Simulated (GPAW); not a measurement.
# Bands by layer and vacuum level of monolayer P, strain -4 %

How far below the vacuum do the levels of monolayer P, strain -4 % lie, and where along the normal do they sit?

Main program and level: GPAW 26.7.0; DFT, PBEsol, PAW datasets of GPAW, plane waves, scalar-relativistic.

## Step 1: The structure

The cell holds 4 atoms: 4 P. Its edges and angles: a = 4.204 Å, b = 3.184 Å, c = 17.131 Å, α = 90.0°, β = 90.0°, γ = 90.0°. It derives from P. How the cell was made: sheets cut from a layered crystal; 1 sheet; biaxial strain (%): -4. Regions: L1, 2 atoms (2 P); L2, 2 atoms (2 P). Vacuum lies along c.

As a file:

```xyz
4
Lattice="4.2041 0.0000 0.0000 0.0000 3.1837 0.0000 0.0000 0.0000 17.1308" Properties=species:S:1:pos:R:3
P     1.7629    0.0000    9.6308
P     0.3392    1.5919    9.6308
P     3.8649    1.5919    7.5000
P     2.4413    0.0000    7.5000
```

## Step 2: Relaxation

The cut or typed positions aren't at rest, and spectra shift with geometry, so the relaxation comes first.

Input file run.py:

```python
import json
import numpy as np
from ase import Atoms
from ase.parallel import paropen
from gpaw import GPAW, PW, FermiDirac, Mixer, MixerDif, setup_paths
from ase.constraints import FixAtoms
from ase.optimize import BFGS

setup_paths.insert(0, '.')
atoms = Atoms(['P', 'P', 'P', 'P'],
              cell=[[4.204128, 0.0, 0.0], [0.0, 3.183744, 0.0], [0.0, 0.0, 17.130768]],
              scaled_positions=[[0.41932, 0.0, 0.562191], [0.08068, 0.5, 0.562191], [0.91932, 0.5, 0.437809], [0.58068, 0.0, 0.437809]],
              pbc=(True, True, True))
params = dict(mode=PW(420),
              xc='PBEsol',
              kpts={'size': (6, 8, 1), 'gamma': True},
              occupations=FermiDirac(0.02),
              nbands=-8,
              maxiter=200,
              txt='gs.txt',
              mixer=Mixer(0.05, 8, 80))
atoms.calc = calc = GPAW(**params)
opt = BFGS(atoms, trajectory='relax.traj', logfile='relax.log')
done = opt.run(fmax=0.03, steps=45)
atoms.get_potential_energy()
ef = calc.get_fermi_level()
nk, ns = len(calc.get_ibz_k_points()), calc.get_number_of_spins()
out = dict(free=atoms.get_potential_energy(force_consistent=True), ef=ef, nel=calc.get_number_of_electrons(), cell=atoms.cell[:], frac=atoms.get_scaled_positions(wrap=False),
           eig=[[calc.get_eigenvalues(k, s) for k in range(nk)] for s in range(ns)], forces=atoms.get_forces(apply_constraint=False), done=bool(done))
out['v'] = calc.get_electrostatic_potential().mean(axis=(0, 1))
with paropen('out.json', 'w') as f:
    json.dump(out, f, default=lambda a: a.tolist())
```

Launch:

```console
$ gpaw-setup -f PBEsol P > setup.log
$ OMP_NUM_THREADS=1 mpirun -n 2 gpaw python run.py > run.log
```

Numbers of over 12 decimals in the logs are rounded to 6 here.

What it wrote:

```text
__  _  _
 | _ |_)|_||  |
 |__||  | ||/\| - 26.7.0

units:  Angstrom and eV
cores:  2
OpenMP: True

Versions:

Paths:
        _gpaw.cpython-312-x86_64-linux-gnu.so

Git-hashes:

OMP_NUM_THREADS: 1

Environment variables:
  GPAW_CPUPY:          False
  GPAW_DEBUG:          False
  GPAW_MPI_BACKEND:    cgpaw
  GPAW_MPI_OPTIONS:    None
  GPAW_NO_C_EXTENSION: False
  GPAW_NO_GPU_MPI:     False
  GPAW_TRACE:          False
  GPAW_USE_GPUS:       False

Input parameters:
  mode=PW(ecut=420.0),
  kpts=MonkhorstPack(size=(6, 8, 1), gamma=True),
  maxiter=200,
  mixer=Pulay(name='pulay', nmaxold=8, beta=0.05, weight=80, sigma=0.015, g_ss=None),
  nbands=-8,
  occupations=Occupations(name='fermi-dirac', width=0.02, fixmagmom=False),
  xc=XC(name='PBEsol')

Diagonalizing LCAO Hamiltonian
Converting LCAO to pw mode
   .---------.
  /|         |
 * |         |
 | |         |
 | |         |
 | |         |
 | |         |
 | |         |
 | |         |
 | |         |
 | P         |
 | | P       |
 | |         |
 | |       P |
 | |   P     |
 | |         |
 | |         |
 | |         |
 | |         |
 | |         |
 | |         |
 | .---------.
 |/         /
 *---------*

Atoms  # Å, Bohr magnetons
|   | symbol |        x |        y |        z |    initial magnetic moments |
|---|--------|----------|----------|----------|-----------------------------|
| 0 |      P | 1.762875 | 0.000000 | 9.630764 | ( 0.0000,  0.0000,  0.0000) |
| 1 |      P | 0.339189 | 1.591872 | 9.630764 | ( 0.0000,  0.0000,  0.0000) |
| 2 |      P | 3.864939 | 1.591872 | 7.500004 | ( 0.0000,  0.0000,  0.0000) |
| 3 |      P | 2.441253 | 0.000000 | 7.500004 | ( 0.0000,  0.0000,  0.0000) |

Unit cell  # Å
| periodic |        x |        y |         z |   lengths |    angles |
|----------|----------|----------|-----------|-----------|-----------|
|      yes | 4.204128 | 0.000000 |  0.000000 |  4.204128 | 90.000000 |
|      yes | 0.000000 | 3.183744 |  0.000000 |  3.183744 | 90.000000 |
|      yes | 0.000000 | 0.000000 | 17.130768 | 17.130768 | 90.000000 |

Number of symmetries: 4
Symmetry operations  # r_c * U_cc + t_c -> r_c
|   | kind |            matrix            |
|---|------|------------------------------|
| 0 |  E   |  1, 0, 0,  0, 1, 0,  0, 0, 1 |
| 1 |  σ   |  1, 0, 0,  0,-1, 0,  0, 0, 1 |
| 2 |  C2  | -1, 0, 0,  0, 1, 0,  0, 0,-1 |
| 3 |  i   | -1, 0, 0,  0,-1, 0,  0, 0,-1 |

BZ-sampling:
  Number of BZ points: 48
  Number of IBZ points: 20

  Monkhorst-Pack size: [6, 8, 1]
  Monkhorst-Pack shift: [0.083333, 0.0625, 0.0]

K-points  # in reciprocal-cell coordinates
|     |                                coordinates |     weight |
|-----|--------------------------------------------|------------|
|   0 | (  0.00000000,   0.00000000,   0.00000000) | 0.02083333 |
|   1 | (  0.00000000,   0.12500000,   0.00000000) | 0.04166667 |
|   2 | (  0.00000000,   0.25000000,   0.00000000) | 0.04166667 |
|   3 | (  0.00000000,   0.37500000,   0.00000000) | 0.04166667 |
|   4 | (  0.00000000,   0.50000000,   0.00000000) | 0.02083333 |
|   5 | (  0.16666667,   0.00000000,   0.00000000) | 0.04166667 |
|   6 | (  0.16666667,   0.12500000,   0.00000000) | 0.08333333 |
|   7 | (  0.16666667,   0.25000000,   0.00000000) | 0.08333333 |
|   8 | (  0.16666667,   0.37500000,   0.00000000) | 0.08333333 |
|   9 | (  0.16666667,   0.50000000,   0.00000000) | 0.04166667 |
| ... |                                            |            |
|  19 | (  0.50000000,   0.50000000,   0.00000000) | 0.02083333 |

Plane wave coefficients: 4513
Cutoff: 420.0 eV

Spin-components: 1 (collinear spins)
Bands:           18
Projectors:      20
Spin-degeneracy: 2
Datatype:        complex128

  Storage: CPU
  Wave functions: 25_764_480 bytes (12_882_240 per core)
  Projectors: 25_764_480 bytes (12_882_240 per core)

Parallelization:
  kpt:    2
  domain: 1
  band:   1

Density:
  Valence electrons: 20.0
  Components: 1
  Grid points: [20 16 81]
  Charge: 0.0  # |e|

Potential:
  Grid points: [20 16 81]

species:
  P:
    name:    Phosphorus
    Z:       15.0
    valence: 5
    core:    10
    charge:  0.0  # [|e|]
    compensation charges:
      type: gauss
      rc: 0.30  # [Å]
      lmax: 2
    cutoffs:
      filter: 1.69  # [Å]
      core: 1.81  # [Å]
    projectors
    | kind |    occ | energy [eV] | rcut [Å] |
    |------|--------|-------------|----------|
    |   3s |  2.000 |     -13.916 |    0.953 |
    |   3p |  3.000 |      -5.479 |    0.953 |
    |    s |        |      13.296 |    0.953 |
    |    p |        |      21.732 |    0.953 |
    |    d |        |       0.000 |    0.953 |

    Using partial waves for P as LCAO basis

Reference energy: -37147.566971  # eV

eigensolver:
  PPCG
  Converge bands: occupied
  niter=2

density mixing:
  Pulay-Mixer
  Linear mixing parameters: 0.05
  Old densities: 8
  Fourier metric: weight=80, sigma=0.015

occupation numbers:
  Fermi-Dirac:
    width: 0.0200  # eV

poisson solver:
  ecut: 3360.0  # eV

xc functional:
  name: PBEsol with 2 nearest neighbor stencil

Initialization done in: 2.071 s

convergence criteria:
- Maximum [total energy] change in last 3 cyles: 0.0005 eV / valence electron
- Maximum integral of absolute [dens]ity change: 0.0001 electrons / valence electron
- Maximum integral of absolute [eigenst]ate change: 4e-08 eV^2 / valence electron
maximum number of iterations: 200

SCF iterations
|iter     |     time |      energy | eigst |  dens |
|---------|----------|-------------|-------|-------|
|iter:   1|          |  -22.636493 | +0.27 |       |
|iter:   2|          |  -22.679032 | -1.30 | -0.99 |
|iter:   3|          |  -22.491242 | -2.09 | -1.03 |
|iter:   4|          |  -22.487922 | -2.77 | -1.43 |
|iter:   5|          |  -22.479897 | -2.78 | -1.64 |
|iter:   6|          |  -22.480389c| -3.41 | -1.97 |
|iter:   7|          |  -22.477719c| -3.70 | -2.14 |
|iter:   8|          |  -22.477790c| -4.72 | -2.77 |
|iter:   9|          |  -22.477736c| -4.96 | -2.79 |
|iter:  10|          |  -22.477709c| -5.63 | -3.27 |
|iter:  11|          |  -22.477710c| -6.46 | -3.56 |
|iter:  12|          |  -22.477709c| -6.98 | -4.01c|
|iter:  13|          |  -22.477709c| -7.59c| -4.51c|

Converged in 13 steps
SCF loop duration: 15.306 s (1.177 s/step)
Energy contributions relative to reference atoms: (reference = -37147.566971)

Energy contributions:
  Kinetic:          37.483942
  Coulomb:         -33.154183
  Zero:             -0.111235
  External:          0.000000
  Xc:              -26.695508
  Entropy:          -0.001450
  Spinorbit:         0.000000
  ----------------------------
[...]
Energy contributions:
  Kinetic:          32.365178
  Coulomb:         -29.170090
  Zero:             -0.104165
  External:          0.000000
  Xc:              -25.641358
  Entropy:          -0.000446
  Spinorbit:         0.000000
  ----------------------------
  Free energy:     -22.550880
  Extrapolated:    -22.550657

dipole moment: (0.000166, -17.256550, 0.000675)  # |e|*Ang

Fermi level: -0.931
Eigenvalues  # (at kpt = [0.000, 0.000, 0.000])
| band index |      eig [eV] | occ [0-2] |
|------------|---------------|-----------|
[...]
|        ... |               |           |
[...]
Gap: 0.121 eV
Transition (v -> c):
  (s=0, k=10, n=9, [0.33, 0.00, 0.00]) -> (s=0, k=0, n=10, [0.00, 0.00, 0.00])
Direct/indirect transitions are different
Direct gap: 0.209 eV
Transition at: (s=0, k=0, n=9, [0.00, 0.00, 0.00])

Forces  # eV/Ang
|        x |       y |        z |
|----------|---------|----------|
| -0.00504 | 0.00000 |  0.07557 |  # P    0
|  0.00504 | 0.00000 |  0.07557 |  # P    1
| -0.00504 | 0.00000 | -0.07557 |  # P    2
|  0.00504 | 0.00000 | -0.07557 |  # P    3

Force computation time: 0.161  # s
   .---------.
  /|         |
 * |         |
[...]
| P         |
 | | P       |
[...]
| |       P |
 | |   P     |
[...]
| .---------.
 |/         /
 *---------*

Atoms  # Å, Bohr magnetons
|   | symbol |        x |         y |        z |    initial magnetic moments |
|---|--------|----------|-----------|----------|-----------------------------|
| 0 |      P | 1.802702 | -0.000000 | 9.642045 | ( 0.0000,  0.0000,  0.0000) |
| 1 |      P | 0.299363 |  1.591872 | 9.642045 | ( 0.0000,  0.0000,  0.0000) |
| 2 |      P | 3.904765 |  1.591872 | 7.488723 | ( 0.0000,  0.0000,  0.0000) |
| 3 |      P | 2.401426 |  0.000000 | 7.488723 | ( 0.0000,  0.0000,  0.0000) |

Unit cell  # Å
| periodic |        x |        y |         z |   lengths |    angles |
|----------|----------|----------|-----------|-----------|-----------|
|      yes | 4.204128 | 0.000000 |  0.000000 |  4.204128 | 90.000000 |
|      yes | 0.000000 | 3.183744 |  0.000000 |  3.183744 | 90.000000 |
|      yes | 0.000000 | 0.000000 | 17.130768 | 17.130768 | 90.000000 |

Initialization done in: 0.336 s

convergence criteria:
- Maximum [total energy] change in last 3 cyles: 0.0005 eV / valence electron
- Maximum integral of absolute [dens]ity change: 0.0001 electrons / valence electron
- Maximum integral of absolute [eigenst]ate change: 4e-08 eV^2 / valence electron
maximum number of iterations: 200

SCF iterations
|iter     |     time |      energy | eigst |  dens |
|---------|----------|-------------|-------|-------|
|iter:   1|          |  -22.555061c| -3.51 |       |
[...]
|iter:   7|          |  -22.550886c| -6.13 | -3.29 |
|iter:   8|          |  -22.550888c| -7.11 | -3.87 |
|iter:   9|          |  -22.550888c| -7.33 | -3.89 |
|iter:  10|          |  -22.550889c| -7.69c| -4.55c|

Converged in 10 steps
SCF loop duration: 11.127 s (1.113 s/step)
Energy contributions relative to reference atoms: (reference = -37147.566971)

Energy contributions:
  Kinetic:          31.612020
  Coulomb:         -28.586140
  Zero:             -0.102969
  External:          0.000000
  Xc:              -25.473382
  Entropy:          -0.000837
  Spinorbit:         0.000000
  ----------------------------
  Free energy:     -22.551307
  Extrapolated:    -22.550889

dipole moment: (0.000030, -17.257668, 0.000122)  # |e|*Ang

Fermi level: -0.940
Eigenvalues  # (at kpt = [0.000, 0.000, 0.000])
| band index |      eig [eV] | occ [0-2] |
|------------|---------------|-----------|
[...]
|        ... |               |           |
[...]
Gap: 0.082 eV
Transition (v -> c):
  (s=0, k=10, n=9, [0.33, 0.00, 0.00]) -> (s=0, k=0, n=10, [0.00, 0.00, 0.00])
Direct/indirect transitions are different
Direct gap: 0.175 eV
Transition at: (s=0, k=0, n=9, [0.00, 0.00, 0.00])

Forces  # eV/Ang
|        x |       y |        z |
|----------|---------|----------|
| -0.04486 | 0.00000 |  0.00372 |  # P    0
|  0.04486 | 0.00000 |  0.00372 |  # P    1
| -0.04486 | 0.00000 | -0.00372 |  # P    2
|  0.04486 | 0.00000 | -0.00372 |  # P    3

Force computation time: 0.133  # s
   .---------.
  /|         |
 * |         |
[...]
| |         |
 | P         |
 | | P       |
 | |         |
 | |       P |
 | |   P     |
 | |         |
 | |         |
 | |         |
 | |         |
 | |         |
 | |         |
 | .---------.
 |/         /
 *---------*

Atoms  # Å, Bohr magnetons
|   | symbol |        x |         y |        z |    initial magnetic moments |
|---|--------|----------|-----------|----------|-----------------------------|
| 0 |      P | 1.801521 | -0.000000 | 9.641813 | ( 0.0000,  0.0000,  0.0000) |
| 1 |      P | 0.300544 |  1.591872 | 9.641812 | ( 0.0000,  0.0000,  0.0000) |
| 2 |      P | 3.903584 |  1.591872 | 7.488956 | ( 0.0000,  0.0000,  0.0000) |
| 3 |      P | 2.402607 |  0.000000 | 7.488955 | ( 0.0000,  0.0000,  0.0000) |

Unit cell  # Å
| periodic |        x |        y |         z |   lengths |    angles |
|----------|----------|----------|-----------|-----------|-----------|
|      yes | 4.204128 | 0.000000 |  0.000000 |  4.204128 | 90.000000 |
|      yes | 0.000000 | 3.183744 |  0.000000 |  3.183744 | 90.000000 |
|      yes | 0.000000 | 0.000000 | 17.130768 | 17.130768 | 90.000000 |

Initialization done in: 0.276 s

convergence criteria:
- Maximum [total energy] change in last 3 cyles: 0.0005 eV / valence electron
- Maximum integral of absolute [dens]ity change: 0.0001 electrons / valence electron
- Maximum integral of absolute [eigenst]ate change: 4e-08 eV^2 / valence electron
maximum number of iterations: 200

SCF iterations
|iter     |     time |      energy | eigst |  dens |
|---------|----------|-------------|-------|-------|
|iter:   1|          |  -22.551197c| -4.72 |       |
|iter:   2|          |  -22.551160c| -6.41 | -3.06 |
|iter:   3|          |  -22.551054c| -5.14 | -3.13 |
|iter:   4|          |  -22.551046c| -6.82 | -3.45 |
|iter:   5|          |  -22.551026c| -6.07 | -3.62 |
|iter:   6|          |  -22.551025c| -7.65c| -3.84 |
|iter:   7|          |  -22.551026c| -7.23 | -3.88 |
|iter:   8|          |  -22.551026c| -7.61c| -4.40c|

Converged in 8 steps
SCF loop duration: 7.415 s (0.927 s/step)
Energy contributions relative to reference atoms: (reference = -37147.566971)

Energy contributions:
  Kinetic:          31.777003
  Coulomb:         -28.717894
  Zero:             -0.103313
  External:          0.000000
  Xc:              -25.506404
  Entropy:          -0.000836
  Spinorbit:         0.000000
  ----------------------------
  Free energy:     -22.551444
  Extrapolated:    -22.551026

dipole moment: (-0.000094, -17.257471, -0.000383)  # |e|*Ang

Fermi level: -0.943
Eigenvalues  # (at kpt = [0.000, 0.000, 0.000])
| band index |      eig [eV] | occ [0-2] |
|------------|---------------|-----------|
[...]
|        ... |               |           |
[...]
|         10 |        -0.910 |     0.317 |
|         11 |         0.621 |     0.000 |
|         12 |         2.098 |     0.000 |
|         13 |         2.971 |     0.000 |
|         14 |         3.026 |     0.000 |
|         15 |         3.148 |     0.000 |
|         16 |         4.178 |     0.000 |
|         17 |         4.674 |     0.000 |

Gap: 0.083 eV
Transition (v -> c):
  (s=0, k=10, n=9, [0.33, 0.00, 0.00]) -> (s=0, k=0, n=10, [0.00, 0.00, 0.00])
Direct/indirect transitions are different
Direct gap: 0.171 eV
Transition at: (s=0, k=0, n=9, [0.00, 0.00, 0.00])

Forces  # eV/Ang
|        x |       y |        z |
|----------|---------|----------|
| -0.01874 | 0.00000 |  0.00068 |  # P    0
|  0.01873 | 0.00000 |  0.00068 |  # P    1
| -0.01873 | 0.00000 | -0.00068 |  # P    2
|  0.01874 | 0.00000 | -0.00068 |  # P    3

Force computation time: 0.140  # s
```

Wall time 80 s (2 MPI ranks of Intel Xeon at 2.80GHz (Skylake/Cascade Lake), shared host); 2.5 min of CPU time.

The steps of the relaxation:

```csv
step,energy less that of the first step (eV),largest force (eV/Å)
1,0.0000,0.9540
2,-0.0428,0.6025
3,-0.0725,0.0926
4,-0.0729,0.0757
5,-0.0732,0.0450
6,-0.0733,0.0188
```

The atoms that moved most (Å):

```csv
atom,dx,dy,dz,length
P4,-0.039,0.000,-0.011,0.040
P1,0.039,0.000,0.011,0.040
P3,0.039,0.000,-0.011,0.040
P2,-0.039,0.000,0.011,0.040
```

The relaxed structure:

```cif
data_structure
_symmetry_space_group_name_H-M 'P 1'
_symmetry_Int_Tables_number 1
_cell_length_a 4.2041
_cell_length_b 3.1837
_cell_length_c 17.1308
_cell_angle_alpha 90.000
_cell_angle_beta 90.000
_cell_angle_gamma 90.000
_cell_volume 229.29
loop_
_atom_site_label
_atom_site_type_symbol
_atom_site_fract_x
_atom_site_fract_y
_atom_site_fract_z
_atom_site_occupancy
P1 P 0.42851 0.00000 0.56284 1
P2 P 0.07149 0.50000 0.56284 1
P3 P 0.92851 0.50000 0.43716 1
P4 P 0.57149 0.00000 0.43716 1
```

Numbers from this step:

```
free energy               : -22.55 eV
Fermi energy              : -0.9435 eV
work function, upper face : 4.538 eV
work function, lower face : 4.538 eV
```

The relaxation ends 18 meV an atom lower, with a reported largest force of 0.019 eV/Å.

[end of part 1 of 3]

[Logs are printed without paths, hosts, clocks, repeated set-up lines and the standing remarks that a program may print on its own settings, such as how far it seeks lower states.]

[Hosts, paths, dates, database ids (printed as entryN), source tags and the programs' standing remarks are cut or masked in the printed files.]

[Maps of the electrostatic potential energy from the unnamed code leave out the sawtooth potential of an applied field or a dipole correction, so their vacuum need not be flat; work functions include it.]
